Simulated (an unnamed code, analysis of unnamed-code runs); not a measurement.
# Zr_Sn in monolayer SnS: energy, spin and levels, part 3 of 3

Question: what does Zr_Sn cost in monolayer SnS, which spin state does it take, and where do its states lie against the vacuum level? Model: a cell of 36 host atoms with 1 Sn taken out and 1 Zr put in, with vacuum above and below.

unnamed code; plane-wave PAW DFT, PBE; supercells relaxed in a periodic cell with vacuum, the primitive cell and the final single points with the Coulomb interaction cut along the normal.

So far. Step 4 (Band edges against the vacuum level): No search for the edges ended, so they are those of this mesh alone, and the true gap can be smaller. The valence top lies 4.73 eV and the conduction bottom 2.93 eV below the vacuum level: a gap of 1.80 eV. Step 5 (Relaxing the neutral defect): With the common shift of the atoms taken out, the largest displacement is 0.81 Å, and the sheet with its defect is 0.77 Å thicker than the perfect one.

## (6) Energies and states on the vacuum scale

Level of this step: plane-wave PAW DFT, PBE, Coulomb cut-off along the normal; single point of a defect in a monolayer on the structure relaxed with PBE (unnamed code).

Single points with the cut-off give energies without the images along the normal, and levels against the vacuum; the images in the plane remain.

The cell differs from the one that the last finished run ended in (c 17.000 → 33.000 Å).

q0.point.pbe/input.yaml reads:

```yaml
crystal:
  lattice:
    - [12.9617324, 0.0, 0.0]
    - [0.0, 12.21947929, 0.0]
    - [0.0, 0.0, 33.0]
  atoms:
    - { symbol: Sn, position: [-0.00885592, -0.00018258, 0.46350396] }
    - { symbol: Sn, position: [0.16351257, 0.12478791, 0.55071617] }
[... 4 atom lines left out ...]
    - { symbol: S, position: [0.34113013, 0.35665235, 0.53491792] }
[... 3 atom lines left out ...]
    - { symbol: S, position: [0.34103231, 0.6429672, 0.53493031] }
[... 6 atom lines left out ...]
    - { symbol: Zr, position: [0.48085172, 0.49986334, 0.5171336] }
    - { symbol: S, position: [0.61945215, 0.35563688, 0.53052936] }
    - { symbol: S, position: [0.46093595, 0.49985693, 0.44517985] }
[... 2 atom lines left out ...]
    - { symbol: S, position: [0.61940846, 0.64412683, 0.53055338] }
[... 12 atom lines left out ...]
    - { symbol: S, position: [0.80387851, 0.82868143, 0.46460251] }
  periodic: [true, true, false]
basis:
  ecutwfc: 420
  xc_grid: 2
hamiltonian:
  xc: pbe
kpoints:
  mp_grid: { grid: [1, 1, 1] }
scf:
  occupations: { method: fermi_dirac, width: 0.01 }
  max_iter: 100
output:
  forces: true
  eigenvalues: true
  eigenstates: { localisation: true }
  populations: true
checkpoint:
  write: "../q0.point.pbe.run"
  compress: false
  write_wavefunctions: false
  write_every: 100000
```

The run is started by

```console
$ dft run input.yaml --threads 4 --pin off --max-ram 9420MiB --backend cpu --events-out ev --progress --plain --runs-dir out
```

Numbers of over 12 decimals in the logs are rounded to 6 here.

The log of the run:

```text
[...]
Crystal: 36 atoms, lattice volume = 5226.725 Å³
Basis set: ecut = 420 eV, 102157 PW (Γ), exchange–correlation on 180×180×450 points (8 copies of the dense FFT grid, shifted against one another)
Bands: 215, of which v1, the nominal top of the filled ones, is band 179 counted from 1 (178 counted from 0)
Symmetry: 1 space group operations
[...]
k-points: 1
[...]
SCF iter   1: F=—  HF=-122849.160447 eV  |F-HF|=—  |Δ(HF+E_count)|=         —  Δρ=1.56e-3  dr2=6.98e-1  ethr=1.77e-3  ⟨swp⟩=10.0  Hψ=1034  notcnv=0  defer=15
[...]
SCF iter  12: F=-122849.023996 eV  HF=-122849.023995 eV  |F-HF|=2.24e-8  |Δ(HF+E_count)|=   2.06e-7  Δρ=7.39e-7  dr2=5.38e-8  ethr=2.79e-11  ⟨swp⟩=23.0  Hψ=1377  notcnv=0
SCF 1 converged in 12 iterations: F = -122849.023996 eV  dr2 = 5.38e-8
[...]
SCF converged after 12 iterations
Free energy (F): -122849.023996 eV
[...]
Internal energy: -122849.023996 eV  (E = F + TS)
E sigma→0 (E₀):  -122849.023996 eV
Fermi energy:    -3.393330 eV
[...]
--- Forces (eV/Å), atoms counted from 1 ---
  atom   1  Sn    -0.00025490     0.00016468     0.01138274
  atom   2  Sn    -0.00395691    -0.00331561    -0.00227054
  [... 4 atoms left out ...]
  atom   7  S     -0.00383511     0.00665912    -0.00315818
  [... 3 atoms left out ...]
  atom  11  S     -0.00308202    -0.00685549    -0.00334985
  [... 2 atoms left out ...]
  atom  14  Sn     0.00099450     0.00158953     0.00117199
  [... 3 atoms left out ...]
  atom  18  Zr     0.01290738    -0.00052813     0.00643910
  atom  19  S     -0.00049421    -0.00439771    -0.00174810
  atom  20  S      0.00597275    -0.00012478     0.00146904
  [... 1 atom left out ...]
  atom  22  Sn     0.00109566    -0.00176319     0.00135627
  atom  23  S     -0.00023831     0.00448113    -0.00196746
  [... 5 atoms left out ...]
  atom  29  Sn    -0.00668616    -0.00400306     0.00630539
  [... 3 atoms left out ...]
  atom  33  Sn    -0.00697996     0.00395153     0.00596752
  [... 3 atoms left out ...]
  max |Σ_I F_I| component: 3.93e-5 eV/Å
--- Band table (eV) ---
[...]
° read free of the cell's end (the report's vacuum.weakly_bound_levels)
--- Löwdin populations: 36 sites ---
  site symbol       q [e]
     0     Sn     13.5162
     1     Sn     13.7481
  [... 4 atoms left out ...]
     6      S      6.3766
  [... 3 atoms left out ...]
    10      S      6.3767
  [... 2 atoms left out ...]
    13     Sn     13.5084
  [... 3 atoms left out ...]
    17     Zr     11.2441
    18      S      6.4021
    19      S      6.2953
  [... 1 atom left out ...]
    21     Sn     13.5085
    22      S      6.4021
  [... 5 atoms left out ...]
    28     Sn     13.5582
  [... 3 atoms left out ...]
    32     Sn     13.5583
  [... 3 atoms left out ...]
  spilling = 0.003875 (of n_electrons = 358.000000)
```

The job ended after 41 s (4 threads of Arm Neoverse V2, shared host; peak memory 4.1 GiB; 2.6 min of CPU time).

With the cut-off the largest force on the relaxed structure is 0.014 eV/Å, so the structure stays at rest.

States next to the filling edge at the first k-point, on the run's own zero (eigenstates.tsv). The participation number counts the atoms that a state is spread over, of 36; bands count from 0.

| spin | band | energy (eV) | occupation | participation | largest share on | share |
| --- | --- | --- | --- | --- | --- | --- |
| both | 173 | -5.324 | 2.00 | 23.1 | Sn5 | 0.08 |
| both | 174 | -5.199 | 2.00 | 21.8 | Sn25 | 0.07 |
| both | 175 | -5.035 | 2.00 | 18.9 | Sn5 | 0.09 |
| both | 176 | -4.802 | 2.00 | 18.6 | S15 | 0.12 |
| both | 177 | -4.795 | 2.00 | 17.0 | S35 | 0.12 |
| both | 178 | -3.778 | 2.00 | 6.7 | Sn2 | 0.26 |
| both | 179 | -3.009 | 0.00 | 15.9 | Zr18 | 0.18 |
| both | 180 | -2.858 | 0.00 | 20.0 | Sn6 | 0.15 |
| both | 181 | -2.852 | 0.00 | 25.4 | Sn13 | 0.09 |
| both | 182 | -2.775 | 0.00 | 23.1 | Sn14 | 0.08 |
| both | 183 | -2.639 | 0.00 | 21.1 | Zr18 | 0.14 |

Under PBE at the zone centre alone, the highest filled state is spread over 7 of 36 atoms, and the lowest empty one, 0.77 eV above it, is spread over 16 of 36 atoms.

Löwdin populations of the atoms near the centre, and their excess over far atoms of the same element, which can also hold differences between inequivalent host sites (the log counts sites from 0):

```
atom  distance from the centre (Å)  electrons  excess
Zr18                          0.93     11.244       -
 S23                          2.39      6.402   0.006
 S19                          2.39      6.402   0.006
 S11                          2.72      6.377  -0.019
  S7                          2.72      6.377  -0.019
 S20                          3.31      6.295  -0.100
Sn22                          4.07     13.508  -0.063
Sn14                          4.07     13.508  -0.064
```

Formation energy from total energies, with Sn (alpha-Sn (diamond)) and Zr (hcp) as references:

```
total moment (μB)  formation energy (eV)
                0                  -1.28
```

At the limits that the elements set: -2.14 eV (S-rich) and -1.28 eV (Sn-rich); other compounds of these elements are not counted.

Levels in the gap that spread over about a quarter of the atoms at most (wider ones, and those within about 0.1 eV of an edge, are left out):

```csv
spin,occupation,above the perfect sheet's valence top (eV),atoms it spreads over
both,2.00,0.95,6.7
```

## (7) Results

- valence top of the perfect sheet below vacuum: 4.73 eV
- gap of the perfect sheet (PBE), on this mesh alone: 1.80 eV
- largest displacement, common shift taken out: 0.81 Å
- atoms nearest to the centre: Zr 0.93, S 2.39, S 2.39, S 2.72, S 2.72, S 3.31 Å
- formation energy, elements as references (PBE): -1.28 eV
- moment of the lowest state among those obtained: 0 μB
- levels over 0.1 eV inside the gap, on about a quarter of the atoms or fewer: 1

What this shows: Under PBE the neutral defect costs -1.28 eV against the perfect sheet and the elements' reference phases, so it is downhill from them, without spin polarisation, the only state obtained. 1 localised Kohn–Sham level lies inside the gap, counting those on about a quarter of the atoms or fewer and clear of the band edges; the highest filled one is 0.95 eV above the valence top. Limits: the images lie 12.2 Å apart in the plane; semilocal functionals make the gap too small and spread bound carriers; Kohn–Sham levels are not transition levels, and excitons, strong in sheets, are left out; a free-standing sheet, no substrate.

[Logs are printed without paths, hosts, clocks, repeated set-up lines and the standing remarks that a program may print on its own settings, such as how far it seeks lower states.]

[Hosts, paths, dates, database ids (printed as entryN), source tags and the programs' standing remarks are cut or masked in the printed files.]

[Maps of the electrostatic potential energy from the unnamed code leave out the sawtooth potential of an applied field or a dipole correction, so their vacuum need not be flat.]
